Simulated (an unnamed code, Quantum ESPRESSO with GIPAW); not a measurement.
# KAlH4: from the crystal structure to its NMR spectrum

The task is to compute the NMR parameters of KAlH4 site by site.

Calculated with Quantum ESPRESSO with GIPAW 8.0dev (patched build); DFT, PBEsol, plane-wave PAW (pslibrary 1.0.0 recipes), scalar-relativistic, GIPAW; a patched development version of the program.

### 1. Set-up

The structure is orthorhombic, space group Pnma (No. 62). The conventional cell has a = 8.823 Å, b = 5.859 Å, c = 7.387 Å, α = 90.00°, β = 90.00°, γ = 90.00°. Nearest to K lie 8 H at 2.66 to 3.05 Å. Nearest to Al lie 4 H at 1.64 to 1.65 Å. Nearest to H lie 1 Al at 1.64 Å and 1 K at 2.66 Å and 2 H at 2.69 Å. Nearest to H lie 1 Al at 1.65 Å and 4 H at 2.66 to 2.96 Å and 3 K at 2.78 to 3.05 Å. H has 1 Al at 1.64 Å and 3 H at 2.67 to 2.72 Å and 1 K at 2.78 Å nearest. Farther neighbours are not listed.

The cell is an entry of the Crystallography Open Database; it need not be the form that is stable at ambient conditions.

This structure had its atoms relaxed beforehand (DFT, PBEsol-D3(BJ), plane-wave PAW, default files (PAW set soft_2), scalar-relativistic, the unnamed code), starting from the database entry, since shieldings follow bond lengths closely.

### 2. Ground state

First the ground state. The response equations take the occupied wavefunctions as exact, so conv_thr is set much tighter than for an energy. No empty states are asked for: the response is solved without them. The mesh has a spacing of 0.29 Å⁻¹ at most. The PAW files were made with ld1.x from the pslibrary 1.0.0 recipes, with GIPAW reconstruction switched on.

Input file run_scf.py:

```python
from ase import Atoms
from ase.calculators.espresso import Espresso, EspressoProfile

atoms = Atoms(
    ['K', 'K', 'K', 'K', 'Al', 'Al', 'Al', 'Al', 'H', 'H', 'H', 'H', 'H', 'H', 'H', 'H', 'H', 'H', 'H', 'H', 'H', 'H', 'H', 'H'],
    cell=[
        [8.82300000, 0.00000000, 0.00000000],
        [0.00000000, 5.85900000, 0.00000000],
        [0.00000000, 0.00000000, 7.38700000],
    ],
    scaled_positions=[
        [0.82356139, 0.75000000, 0.83694875],
        [0.17643861, 0.25000000, 0.16305125],
        [0.67643861, 0.25000000, 0.33694875],
        [0.32356139, 0.75000000, 0.66305125],
        [0.56823568, 0.25000000, 0.82238396],
        [0.43176432, 0.75000000, 0.17761604],
        [0.93176432, 0.75000000, 0.32238396],
        [0.06823568, 0.25000000, 0.67761604],
        [0.59503587, 0.75000000, 0.07244787],
        [0.40496413, 0.25000000, 0.92755213],
        [0.90496413, 0.25000000, 0.57244787],
        [0.09503587, 0.75000000, 0.42755213],
        [0.91944779, 0.97662824, 0.19116742],
        [0.08055221, 0.47662824, 0.80883258],
        [0.58055221, 0.02337176, 0.69116742],
        [0.41944779, 0.52337176, 0.30883258],
        [0.08055221, 0.02337176, 0.80883258],
        [0.91944779, 0.52337176, 0.19116742],
        [0.41944779, 0.97662824, 0.30883258],
        [0.58055221, 0.47662824, 0.69116742],
        [0.21213195, 0.25000000, 0.53723182],
        [0.78786805, 0.75000000, 0.46276818],
        [0.28786805, 0.75000000, 0.03723182],
        [0.71213195, 0.25000000, 0.96276818],
    ],
    pbc=True,
)
atoms.calc = Espresso(
    profile=EspressoProfile(command='mpirun -np 8 pw.x -nk 8', pseudo_dir='./'),
    pseudopotentials={
        'K': 'K.pbesol-spn-kjpaw_psl.1.0.0-gipaw.UPF',
        'Al': 'Al.pbesol-n-kjpaw_psl.1.0.0-gipaw.UPF',
        'H': 'H.pbesol-kjpaw_psl.1.0.0-gipaw.UPF',
    },
    input_data={
        'control': {'calculation': 'scf', 'prefix': 'x', 'outdir': './tmp/'},
        'system': {'ecutwfc': 55, 'ecutrho': 330, 'nbnd': 32},
        'electrons': {'conv_thr': 1.0e-10, 'mixing_beta': 0.7, 'electron_maxstep': 100},
    },
    kpts=(3, 4, 3),
    koffset=(1, 1, 1),
)
print('energy', atoms.get_potential_energy(), 'eV')
```

ASE writes espresso.pwi from it and starts pw.x, whose log goes to espresso.pwo.

Launch:

```console
$ python run_scf.py
```

Output:

```text
Warning: card &CELL ignored
Warning: card &FCP ignored
Warning: card &RISM ignored

     using ibrav=0 with symmetry is DISCOURAGED, use correct ibrav instead

     bravais-lattice index     =            0
     lattice parameter (alat)  =      16.6731  a.u.
     unit-cell volume          =    2576.9410 (a.u.)^3
     number of atoms/cell      =           24
     number of atomic types    =            3
     number of electrons       =        64.00
     number of Kohn-Sham states=           32
     kinetic-energy cutoff     =      55.0000  Ry
     charge density cutoff     =     330.0000  Ry
     scf convergence threshold =      1.0E-10
     mixing beta               =       0.7000
     number of iterations used =            8  plain     mixing
     Exchange-correlation= SLA-PW-PSX-PSC
                           (   1   4  10   8   0   0   0)
[...]
K                 9.00    39.09830     K ( 1.00)
     Al                3.00    26.98154     Al( 1.00)
     H                 1.00     1.00800     H ( 1.00)

      8 Sym. Ops., with inversion, found ( 6 have fractional translation)
[...]
number of k points=     8
[...]
Dense  grid:   260925 G-vectors     FFT dimensions: ( 100,  72,  90)

     Smooth grid:   141955 G-vectors     FFT dimensions: (  80,  54,  72)

     Initial potential from superposition of free atoms

     starting charge      63.9168, renormalised to      64.0000
     Starting wfcs are   64 randomized atomic wfcs

     Self-consistent Calculation

     iteration #  1     ecut=    55.00 Ry     beta= 0.70
     Davidson diagonalization with overlap
     ethr =  1.00E-02,  avg # of iterations =  2.0

     total energy              =    -618.14881850 Ry
     estimated scf accuracy    <       1.13826144 Ry

     iteration #  2     ecut=    55.00 Ry     beta= 0.70
     Davidson diagonalization with overlap
     ethr =  1.78E-03,  avg # of iterations =  2.0

     total energy              =    -618.24659435 Ry
     estimated scf accuracy    <       0.01685296 Ry

     iteration #  3     ecut=    55.00 Ry     beta= 0.70
     Davidson diagonalization with overlap
     ethr =  2.63E-05,  avg # of iterations =  4.0

     total energy              =    -618.25779592 Ry
     estimated scf accuracy    <       0.00252721 Ry

[...]
total energy              =    -618.25826869 Ry
[...]
iteration # 10     ecut=    55.00 Ry     beta= 0.70
     Davidson diagonalization with overlap
     ethr =  2.53E-13,  avg # of iterations =  5.5

     total energy              =    -618.25826869 Ry
     estimated scf accuracy    <          1.3E-10 Ry

     iteration # 11     ecut=    55.00 Ry     beta= 0.70
     Davidson diagonalization with overlap
     ethr =  2.04E-13,  avg # of iterations =  2.0

     End of self-consistent calculation
     [one-electron energies left out]

!    total energy              =    -618.25826869 Ry
     total all-electron energy =     -6768.071727 Ry
     estimated scf accuracy    <          7.5E-13 Ry

     The total energy is the sum of the following terms:
     one-electron contribution =    -113.56027545 Ry
     hartree contribution      =      72.37588001 Ry
     xc contribution           =     -65.39836291 Ry
     ewald contribution        =    -161.21469838 Ry
     one-center paw contrib.   =    -350.46081196 Ry

     convergence has been achieved in  11 iterations
[...]
JOB DONE.
```

Elapsed: 29 s, on 8 MPI ranks of Arm Neoverse V2, shared host; peak memory 3 GiB; 3.8 min of CPU time.

It converged in 11 cycles to an estimated accuracy of 8e-13 Ry, on 8 irreducible k-points.

### 3. Shieldings

The job finds the current that a weak uniform field induces (applied as a long wave, q_gipaw) and the field that this current makes at each nucleus. On atoms with p or d valence electrons much of the paramagnetic part arises close to the nucleus, where the PAW partial waves rebuild the true states. pawproj makes the reconstruction use the PAW data sets' own projectors.

Input file nmr.in:

```
&inputgipaw
  job = 'nmr'
  prefix = 'x'
  tmp_dir = './tmp/'
  restart_mode = 'from_scratch'
  verbosity = 'low'
  q_gipaw = 0.01
  spline_ps = .true.
  conv_threshold = 1.0d-14
  use_nmr_macroscopic_shape = .false.
  pawproj(1) = .true.
  pawproj(2) = .true.
  pawproj(3) = .true.
/
```

Launch:

```console
$ mpirun -np 8 gipaw.x -in nmr.in > nmr.out
```

Output:

```text
[banner, memory and clock lines left out]
[a note of our patched build left out]

     Parallelizing q-star over 1 images

     IMPORTANT: XC functional enforced from input :
     Exchange-correlation= PBESOL
                           (   1   4  10   8   0   0   0)
     Any further DFT definition will be discarded
     Please, verify this is what you really want

[...]
projs nearly linearly dependent: l=0  n1,n2= 1, 2  s=  0.99583929
[...]
projs nearly linearly dependent: l=0  n1,n2= 1, 2  s=  0.99970544
[...]
alpha_pv=     55.6410 eV

     spline_ps is .false., expect some extrapolation errors

     q-space interpolation up to    66.00 Rydberg

     GIPAW job: nmr
     NMR macroscopic correction: no
[...]
Computing the magnetic susceptibility     isolve=0    ethr=  0.1000E-13
     Starting from scratch
     k-point #    1 of     8      pool #  1    cpu time:       1.3
[...]
End of magnetic susceptibility calculation

     f-sum rule (1st term):
           -66.6195          0.0000          0.0000
             0.0000        -66.6251          0.0000
             0.0000          0.0000        -66.6234

     f-sum rule (2nd term):
            -0.3860          0.0000          0.0000
             0.0000         -0.3800          0.0000
             0.0000          0.0000         -0.3831

     f-sum rule (should be   -67.0022):
           -67.0055          0.0000          0.0000
             0.0000        -67.0051          0.0000
             0.0000          0.0000        -67.0065

[... susceptibilities left out ...]
     Contributions to the NMR chemical shifts: -------------------------------

     Macroscopic shape contribution in ppm:                    0.00
             0.0000          0.0000          0.0000
             0.0000          0.0000          0.0000
             0.0000          0.0000          0.0000

     Core contribution in ppm:

     Atom  1  K   pos: (  0.823561  0.498045  0.700730)  core sigma:        1192.38
     Atom  2  K   pos: (  0.176439  0.166015  0.136514)  core sigma:        1192.38
     Atom  3  K   pos: (  0.676439  0.166015  0.282108)  core sigma:        1192.38
     Atom  4  K   pos: (  0.323561  0.498045  0.555135)  core sigma:        1192.38
     Atom  5  Al  pos: (  0.568236  0.166015  0.688536)  core sigma:         765.91
     Atom  6  Al  pos: (  0.431764  0.498045  0.148708)  core sigma:         765.91
     Atom  7  Al  pos: (  0.931764  0.498045  0.269914)  core sigma:         765.91
     Atom  8  Al  pos: (  0.068236  0.166015  0.567330)  core sigma:         765.91
     Atom  9  H   pos: (  0.595036  0.498045  0.060657)  core sigma:           0.00
     Atom 10  H   pos: (  0.404964  0.166015  0.776587)  core sigma:           0.00
     Atom 11  H   pos: (  0.904964  0.166015  0.479278)  core sigma:           0.00
     Atom 12  H   pos: (  0.095036  0.498045  0.357965)  core sigma:           0.00
     Atom 13  H   pos: (  0.919448  0.648540  0.160054)  core sigma:           0.00
     Atom 14  H   pos: (  0.080552  0.316510  0.677190)  core sigma:           0.00
     Atom 15  H   pos: (  0.580552  0.015520  0.578675)  core sigma:           0.00
     Atom 16  H   pos: (  0.419448  0.347550  0.258568)  core sigma:           0.00
     Atom 17  H   pos: (  0.080552  0.015520  0.677190)  core sigma:           0.00
     Atom 18  H   pos: (  0.919448  0.347550  0.160054)  core sigma:           0.00
[...]
Atom 23  H   pos: (  0.287868  0.498045  0.031172)  core sigma:           0.00
     Atom 24  H   pos: (  0.712132  0.166015  0.806071)  core sigma:           0.00

     Bare contribution in ppm:

     Atom  1  K   pos: (  0.823561  0.498045  0.700730)  bare sigma:         124.44
[...]
Atom  2  K   pos: (  0.176439  0.166015  0.136514)  bare sigma:         124.44
[...]
Atom  3  K   pos: (  0.676439  0.166015  0.282108)  bare sigma:         124.44
[...]
Atom  4  K   pos: (  0.323561  0.498045  0.555135)  bare sigma:         124.44
[...]
Atom  5  Al  pos: (  0.568236  0.166015  0.688536)  bare sigma:          -8.95
[...]
Atom  6  Al  pos: (  0.431764  0.498045  0.148708)  bare sigma:          -8.95
[...]
Atom  7  Al  pos: (  0.931764  0.498045  0.269914)  bare sigma:          -8.95
[...]
Atom  8  Al  pos: (  0.068236  0.166015  0.567330)  bare sigma:          -8.95
[...]
Atom  9  H   pos: (  0.595036  0.498045  0.060657)  bare sigma:          21.26
[...]
Atom 10  H   pos: (  0.404964  0.166015  0.776587)  bare sigma:          21.26
[...]
Atom 11  H   pos: (  0.904964  0.166015  0.479278)  bare sigma:          21.26
[...]
Atom 12  H   pos: (  0.095036  0.498045  0.357965)  bare sigma:          21.26
[...]
Atom 13  H   pos: (  0.919448  0.648540  0.160054)  bare sigma:          21.26
[...]
Atom 14  H   pos: (  0.080552  0.316510  0.677190)  bare sigma:          21.26
[...]
Atom 15  H   pos: (  0.580552  0.015520  0.578675)  bare sigma:          21.26
[...]
Atom 23  H   pos: (  0.287868  0.498045  0.031172)  para_oo sigma:           0.00
[...]
Atom 24  H   pos: (  0.712132  0.166015  0.806071)  para_oo sigma:           0.00
[...]
Paramagnetic US L_R Q_R contribution in ppm:

     Atom  1  K   pos: (  0.823561  0.498045  0.700730)  para_lq sigma:         108.95
[...]
Atom  2  K   pos: (  0.176439  0.166015  0.136514)  para_lq sigma:         108.95
[...]
Atom  3  K   pos: (  0.676439  0.166015  0.282108)  para_lq sigma:         108.95
[...]
Atom  4  K   pos: (  0.323561  0.498045  0.555135)  para_lq sigma:         108.95
[...]
Atom  5  Al  pos: (  0.568236  0.166015  0.688536)  para_lq sigma:           7.83
[...]
Atom  6  Al  pos: (  0.431764  0.498045  0.148708)  para_lq sigma:           7.83
[...]
Atom  7  Al  pos: (  0.931764  0.498045  0.269914)  para_lq sigma:           7.83
[...]
Atom  8  Al  pos: (  0.068236  0.166015  0.567330)  para_lq sigma:           7.83
[...]
Atom  9  H   pos: (  0.595036  0.498045  0.060657)  para_lq sigma:           0.00
[...]
Atom 10  H   pos: (  0.404964  0.166015  0.776587)  para_lq sigma:           0.00
[...]
Atom 11  H   pos: (  0.904964  0.166015  0.479278)  para_lq sigma:           0.00
[...]
Atom 12  H   pos: (  0.095036  0.498045  0.357965)  para_lq sigma:           0.00
[...]
Atom 13  H   pos: (  0.919448  0.648540  0.160054)  para_lq sigma:           0.00
[...]
Atom 14  H   pos: (  0.080552  0.316510  0.677190)  para_lq sigma:           0.00
[...]
Atom 15  H   pos: (  0.580552  0.015520  0.578675)  para_lq sigma:           0.00
[...]
Atom 16  H   pos: (  0.419448  0.347550  0.258568)  para_lq sigma:           0.00
[...]
Atom 17  H   pos: (  0.080552  0.015520  0.677190)  para_lq sigma:           0.00
[...]
Atom 18  H   pos: (  0.919448  0.347550  0.160054)  para_lq sigma:           0.00
[...]
Atom 23  H   pos: (  0.287868  0.498045  0.031172)  para_lq sigma:           0.00
[...]
Atom 24  H   pos: (  0.712132  0.166015  0.806071)  para_lq sigma:           0.00
[...]
Total NMR chemical shifts in ppm: ---------------------------------------
     (adopting the Simpson convention for anisotropy and asymmetry)-----------

     Atom  1  K   pos: (  0.823561  0.498045  0.700730)  Total sigma:        1199.60
          1209.7681         -0.0000          5.0257
             0.0000       1194.1154          0.0000
             3.7633          0.0000       1194.9051

     K       1    anisotropy:     17.06    eta:    0.0363
[...]
Atom  2  K   pos: (  0.176439  0.166015  0.136514)  Total sigma:        1199.60
[... its tensor is left out ...]
     Atom  3  K   pos: (  0.676439  0.166015  0.282108)  Total sigma:        1199.60
[... its tensor is left out ...]
     Atom  4  K   pos: (  0.323561  0.498045  0.555135)  Total sigma:        1199.60
[... its tensor is left out ...]
     Atom  5  Al  pos: (  0.568236  0.166015  0.688536)  Total sigma:         448.27
           450.2293         -0.0000          4.9463
             0.0000        447.1351         -0.0000
             0.2281          0.0000        447.4450

     Al      5    anisotropy:      5.26    eta:    0.3526
[...]
Atom  6  Al  pos: (  0.431764  0.498045  0.148708)  Total sigma:         448.27
[... its tensor is left out ...]
     Atom  7  Al  pos: (  0.931764  0.498045  0.269914)  Total sigma:         448.27
[... its tensor is left out ...]
     Atom  8  Al  pos: (  0.068236  0.166015  0.567330)  Total sigma:         448.27
[... its tensor is left out ...]
     Atom  9  H   pos: (  0.595036  0.498045  0.060657)  Total sigma:          22.22
            22.5108         -0.0000         -0.8763
             0.0000         21.8027          0.0000
            -0.9123         -0.0000         22.3547

     H       9    anisotropy:      1.66    eta:    0.2417
[...]
Atom 10  H   pos: (  0.404964  0.166015  0.776587)  Total sigma:          22.22
[... its tensor is left out ...]
     Atom 11  H   pos: (  0.904964  0.166015  0.479278)  Total sigma:          22.22
[... its tensor is left out ...]
     Atom 12  H   pos: (  0.095036  0.498045  0.357965)  Total sigma:          22.22
[... its tensor is left out ...]
     Atom 13  H   pos: (  0.919448  0.648540  0.160054)  Total sigma:          22.23
            22.7158          0.3792         -0.2748
             0.3533         22.1698          0.5497
            -0.1443          0.4620         21.7896

     H      13    anisotropy:     -1.34    eta:    0.5157
[...]
Atom 14  H   pos: (  0.080552  0.316510  0.677190)  Total sigma:          22.23
[... its tensor is left out ...]
     Atom 15  H   pos: (  0.580552  0.015520  0.578675)  Total sigma:          22.23
[... its tensor is left out ...]
     Atom 16  H   pos: (  0.419448  0.347550  0.258568)  Total sigma:          22.23
[... its tensor is left out ...]
     Atom 17  H   pos: (  0.080552  0.015520  0.677190)  Total sigma:          22.23
[... its tensor is left out ...]
     Atom 18  H   pos: (  0.919448  0.347550  0.160054)  Total sigma:          22.23
[... its tensor is left out ...]
     Atom 19  H   pos: (  0.419448  0.648540  0.258568)  Total sigma:          22.23
[... its tensor is left out ...]
     Atom 20  H   pos: (  0.580552  0.316510  0.578675)  Total sigma:          22.23
[... its tensor is left out ...]
     Atom 21  H   pos: (  0.212132  0.166015  0.449794)  Total sigma:          22.12
            21.1838          0.0000          0.0031
            -0.0000         22.1833          0.0000
             0.2949         -0.0000         22.9822

     H      21    anisotropy:     -1.42    eta:    0.8585
[...]
Atom 22  H   pos: (  0.787868  0.498045  0.387450)  Total sigma:          22.12
[... its tensor is left out ...]
     Atom 23  H   pos: (  0.287868  0.498045  0.031172)  Total sigma:          22.12
[... its tensor is left out ...]
     Atom 24  H   pos: (  0.712132  0.166015  0.806071)  Total sigma:          22.12
[... its tensor is left out ...]
```

The job ended after 6 min (8 MPI ranks; peak memory 1.8 GiB).

The f-sum rule is met to 0.0043 of 67.0 (0.006 %). Converged shieldings require that this miss be small, but a small miss does not prove them.

From the symmetric part of each tensor, with principal values σ11 ≤ σ22 ≤ σ33: σ_iso is their mean, the span is σ33 − σ11 and the skew 3(σ_iso − σ22)/span. (gipaw.x prints an anisotropy in another convention.)

| site | atom no. | atoms in cell | σ_iso (ppm) | span (ppm) | skew |
| --- | --- | --- | --- | --- | --- |
| K | 1 | 4 | 1199.6 | 17.3 | 0.95 |
| Al | 5 | 4 | 448.3 | 5.9 | 0.58 |
| H(1) | 9 | 4 | 22.22 | 1.80 | 0.70 |
| H(2) | 13 | 8 | 22.23 | 1.57 | -0.41 |
| H(3) | 21 | 4 | 22.12 | 1.82 | -0.11 |

The macroscopic shape term is switched off. For a spherical sample the valence susceptibility of this run would add about 5 ppm to every site, a rough estimate, since the susceptibility converges slowly and lacks part of the PAW terms. Differences within the crystal don't depend on it, but shieldings of different compounds can't be compared to better than a few ppm without it.

In this run the largest span is that of K (site symmetry m), with principal values 1193.7, 1194.1 and 1211.0 ppm.

How the isotropic values are made up (ppm). The core part is that of the free atom's core; bare is the current of the smooth valence states; the last two are what the PAW spheres add to the diamagnetic and the paramagnetic current:

| site | core | bare | reconstruction, dia | reconstruction, para |
| --- | --- | --- | --- | --- |
| K | 1192.4 | 124.4 | -3.5 | -113.7 |
| Al | 765.9 | -8.9 | 2.5 | -311.2 |
| H(1) | 0.0 | 21.3 | 1.0 | 0.0 |
| H(2) | 0.0 | 21.3 | 1.0 | 0.0 |
| H(3) | 0.0 | 21.2 | 1.0 | 0.0 |

(Part 1 of 2 ends here.)

[Banner, clock, file and message-heading lines were taken out of the pw.x and gipaw.x logs.]

[Logs are printed without paths, hosts, clocks, repeated set-up lines and the standing remarks that a program may print on its own settings, such as how far it seeks lower states.]

[Hosts, paths, dates, database ids (printed as entryN), source tags and the programs' standing remarks are cut or masked in the printed files.]

[Where no reference line passes its bar on scatter, no shift is given, so a measured shift of this compound may stand uncompared.]
